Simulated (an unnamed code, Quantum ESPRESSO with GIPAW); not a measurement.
# C_Q, η_Q and the second-order shift of 27Al in Al(OH)3

A plane-wave PAW calculation (PBEsol, the unnamed code) gives this electric field gradient, in 10²¹ V/m² and Cartesian axes, at one Al site of Al(OH)3 (atom 1; AlO6; site symmetry 1):

```
      0.0528        0.1450       -0.2138
      0.1450       -0.5159        0.2470
     -0.2138        0.2470        0.4630
```

27Al has spin 5/2, Q = 0.1466 barn and |γ|/2π = 11.1031 MHz/T. The cell is the P1 form of a database entry, atoms relaxed, static and at 0 K. The PAW files were made for PBE.

**Task.** Find C_Q, η_Q and ν_Q, and the shift and width of the central transition under fast MAS at 16.4 T and 20 T.

1. The tensor is symmetric and traceless. Its eigenvalues, ordered by size, are V_xx = 0.0471, V_yy = 0.5828 and V_zz = -0.6300.

2. η_Q = (V_xx − V_yy)/V_zz = 0.850.

3. C_Q = eQV_zz/h. One unit of 10²¹ V/m² with one barn gives 24.18 MHz, so C_Q = 24.18 × 0.1466 × −0.6300 = -2.233 MHz. A spectrum shows its size, not its sign.

4. ν_Q = 3C_Q/[2I(2I−1)] = 0.335 MHz in size, and P_Q = |C_Q|√(1 + η²/3) = 2.488 MHz.

5. The resonances lie at ν0 = 182.09 and 222.06 MHz, so ν_Q/ν0 is 0.002 at most and second order holds. The centre of gravity moves by δ_Q = −(3/40)(P_Q/ν0)² F × 10⁶ ppm, with F = [I(I+1) − 3/4]/[I²(2I−1)²] = 0.08: -1.12 ppm at 16.4 T and -0.753 ppm at 20 T.

6. Summing the second-order term over orientations gives a full width of 2.52 ppm (0.46 kHz) and 1.69 ppm (0.38 kHz). In ppm both fall as 1/B²: (16.4/20)² = 0.672. The spinning rate must pass the static width for this shape to show cleanly.

The run (unnamed code, SCF and fields at the nuclei, PBEsol, AlH3O3, 14 atoms, k-mesh 4×4×4, cutoff 420 eV) took 2.3 s on 4 threads of Arm Neoverse V2, shared host.

[Banner, clock, file and message-heading lines were taken out of the pw.x and gipaw.x logs.]

[Logs are printed without paths, hosts, clocks, repeated set-up lines and the standing remarks that a program may print on its own settings, such as how far it seeks lower states.]

[Hosts, paths, dates, database ids (printed as entryN), source tags and the programs' standing remarks are cut or masked in the printed files.]

[This study's Quantum ESPRESSO runs used a patched development version (8.0dev).]
